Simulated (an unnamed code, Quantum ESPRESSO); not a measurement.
**BN (F-43m): the LO frequency by hand**

Aim: work out the LO frequency and the static dielectric constant of BN (F-43m) from one linear-response run, then check them.

Program: Quantum ESPRESSO 7.5. Level of theory: DFT LDA, scalar-relativistic, plane waves, GBRV ultrasoft pseudopotentials. Results are calculated unless marked as measured.

## (1) Starting point

Symmetry: F-43m, No. 216, cubic system. Conventional cell: a = 3.584 Å, b = 3.584 Å, c = 3.584 Å, α = 90.00°, β = 90.00°, γ = 90.00°. Nearest to B lie 4 N at 1.55 Å. Nearest to N lie 4 B at 1.55 Å. Farther neighbours and most contacts between anions are not listed.

Structure file:

```
CELL_PARAMETERS angstrom
-1.79220 0.00000 1.79220
0.00000 1.79220 1.79220
-1.79220 1.79220 0.00000
ATOMIC_POSITIONS crystal
B 0.00000 0.00000 0.00000
N 0.75000 0.75000 0.75000
```

## (2) What the response run gave

A linear-response run on the relaxed cell, with the response to an electric field; only its zone-centre results are used. Cutoff 45 Ry, k mesh 12×12×12.

The log of the run:

```text
[banners, grids, parts of the stress and lines that vanish by symmetry left out]
Program PHONON v.7.5
     Reading xml data from directory:

[...]
Exchange-correlation= PZ
                           (   1   1   0   0   0   0   0)
[...]
kinetic-energy cut-off    =      45.0000  Ry
     charge density cut-off    =     270.0000  Ry
     convergence threshold     =      1.0E-18
[...]
Exchange-correlation= PZ
                           (   1   1   0   0   0   0   0)
[...]
q = (   0.0000000   0.0000000   0.0000000 )
     25 Sym.Ops. (with q -> -q+G )
     G cutoff =  313.7866  (   5817 G-vectors)     FFT grid: ( 25, 25, 25)
     G cutoff =  209.1911  (   3143 G-vectors)  smooth grid: ( 24, 24, 24)
     number of k points=    72
[...]
Mode symmetry, T_d (-43m)  point group:
[...]
Dielectric constant
[...]
End of electric fields calculation
          Dielectric constant in cartesian axis
          (       4.563980443       0.000000000       0.000000000 )
          (       0.000000000       4.563980443      -0.000000000 )
          (      -0.000000000      -0.000000000       4.563980443 )
          Effective charges (d Force / dE) in cartesian axis without acoustic sum rule applied (asr)
           atom    1  B     Mean Z*:        1.87757
      Ex  (        1.87757        0.00000        0.00000 )
      Ey  (        0.00000        1.87757        0.00000 )
      Ez  (        0.00000        0.00000        1.87757 )
           atom    2  N     Mean Z*:       -1.87995
      Ex  (       -1.87995       -0.00000        0.00000 )
      Ey  (       -0.00000       -1.87995        0.00000 )
      Ez  (        0.00000        0.00000       -1.87995 )
          Effective charges Sum: Mean:       -0.00239
[...]
Effective charges (d Force / dE) in cartesian axis with asr applied:
           atom    1  B     Mean Z*:        1.87876
[...]
atom    2  N     Mean Z*:       -1.87876
[...]
Representation #   1 modes #   1   2   3
[...]
End of self-consistent calculation
     Convergence has been achieved
     Representation #   2 modes #   4   5   6
[...]
End of self-consistent calculation
     Convergence has been achieved
[...]
Dielectric constant in cartesian axis
          (       4.563980443       0.000000000       0.000000000 )
          (       0.000000000       4.563980443      -0.000000000 )
          (      -0.000000000      -0.000000000       4.563980443 )
          Effective charges (d Force / dE) in cartesian axis without acoustic sum rule applied (asr)
           atom    1  B     Mean Z*:        1.87757
      Ex  (        1.87757        0.00000        0.00000 )
      Ey  (        0.00000        1.87757        0.00000 )
      Ez  (        0.00000        0.00000        1.87757 )
           atom    2  N     Mean Z*:       -1.87995
      Ex  (       -1.87995       -0.00000        0.00000 )
      Ey  (       -0.00000       -1.87995        0.00000 )
      Ez  (        0.00000        0.00000       -1.87995 )
          Effective charges Sum: Mean:       -0.00239
[...]
Effective charges (d Force / dE) in cartesian axis with asr applied:
           atom    1  B     Mean Z*:        1.87876
[...]
atom    2  N     Mean Z*:       -1.87876
[...]
q = (    0.000000000   0.000000000   0.000000000 )
[...]
freq (    1) =      -0.212530 [THz] =      -7.089243 [cm-1]
     freq (    2) =      -0.212530 [THz] =      -7.089243 [cm-1]
     freq (    3) =      -0.212530 [THz] =      -7.089243 [cm-1]
     freq (    4) =      32.023656 [THz] =    1068.194185 [cm-1]
     freq (    5) =      32.023656 [THz] =    1068.194185 [cm-1]
     freq (    6) =      32.023656 [THz] =    1068.194185 [cm-1]
[...]
Mode symmetry, T_d (-43m)  point group:
     freq (   1-   3) =         -7.1  [cm-1]   --> T_2  G_15 P_4   I+R
     freq (   4-   6) =       1068.2  [cm-1]   --> T_2  G_15 P_4   I+R

   JOB DONE.
```

```tsv
quantity	value
cell volume Ω (Å³)	11.513
mass of B (u)	10.810
mass of N (u)	14.007
Born charge of B, raw (e)	1.878
Born charge of N, raw (e)	-1.880
ε∞	4.564
ω(TO) after the sum rule (cm⁻¹)	1068.2
```

## (3) The calculation

The charges must sum to zero over the cell; taking off their mean, -0.001 e, leaves Z* = 1.879 e on B. In the polar mode B moves against N, so the reduced mass is μ = 10.81 × 14.01 / 24.82 = 6.101 u.

A longitudinal wave builds up a field that adds to the restoring force: ω(LO)² = ω(TO)² + 4π Z*² / (μ Ω ε∞), in Hartree atomic units. With μ = 11122 electron masses and Ω = 77.69 bohr³ the second term is 1.1248e-05 Ha², or 541785 cm⁻² (1 Ha = 219474.6 cm⁻¹).

So ω(LO) = √(1141051 + 541785) = 1297.2 cm⁻¹, and by the Lyddane-Sachs-Teller relation ε₀ = ε∞ (ω(LO)/ω(TO))² = 6.73.

## (4) Check against the program

The analysis program adds the same non-analytic term to the full matrix, here for q along (1 0 0).

The log of the run:

```text
[banner, memory and clock lines left out]
Program DYNMAT v.7.5

     Reading Dynamical Matrix from file g.dyn
     ...Force constants read
     ...epsilon and Z* read

     Polarizability (A^3 units)
     multiply by 0.457040 for Clausius-Mossotti correction
         3.265235    0.000000   -0.000000
         0.000000    3.265235   -0.000000
         0.000000   -0.000000    3.265235

     IR activities are in (D/A)^2/amu units

# mode   [cm-1]    [THz]      IR
    1      0.00    0.0000    0.0000
    2      0.00    0.0000    0.0000
    3      0.00    0.0000    0.0000
    4   1068.20   32.0239   13.3472
    5   1068.20   32.0239   13.3472
    6   1297.24   38.8902   13.3472
```

ε₀ comes from the program's run without a direction of q.

```tsv
quantity	by hand	program
ω(LO) (cm⁻¹)	1297.2	1297.2
ε₀	6.73	6.73
```

## (5) Outcome

```
TO mode                    : 1068 cm⁻¹
LO mode                    : 1297 cm⁻¹
static dielectric constant : 6.731
```

**Reading.** The LO mode of BN (F-43m) lies at 1297 cm⁻¹, 229 cm⁻¹ above the TO mode; the formula meets the program within 0.1 cm⁻¹, as it must for a cubic crystal with one polar mode. ω(LO)² − ω(TO)² goes with Z*²/ε∞: an error of 5 % in ε∞ would move the LO mode by 10.0 cm⁻¹, and semilocal functionals tend to overestimate ε∞. These are harmonic values at zero temperature, at the volume of this functional, for the structure held cubic; stability elsewhere in the zone is no part of this calculation.

Measured cost of this study's runs, whether or not they are used above (LDA, BN, 2 atoms, k-mesh 12×12×12, cutoff 45 Ry), on shared hosts:

| program | run | hardware | runs | wall time |
| --- | --- | --- | --- | --- |
| Quantum ESPRESSO's pw.x | SCF | 2 MPI ranks of Arm Neoverse N1 | 1 | 5.1 s |
| Quantum ESPRESSO's ph.x | phonons by linear response | 2 MPI ranks of Arm Neoverse N1 | 1 | 44 s |
| Quantum ESPRESSO's dynmat.x | zone-centre modes, IR and Raman | 1 thread of Arm Neoverse N1 | 2 | 0.47 to 0.48 s each |

Each time is that of one step. Some steps read the files of earlier runs, which need not all be listed here.

[Host names and launcher messages were left out of these logs when they were recorded.]

[Logs are printed without paths, hosts, clocks, repeated set-up lines and the standing remarks that a program may print on its own settings, such as how far it seeks lower states.]

[Hosts, paths, dates, database ids (printed as entryN), source tags and the programs' standing remarks are cut or masked in the printed files.]
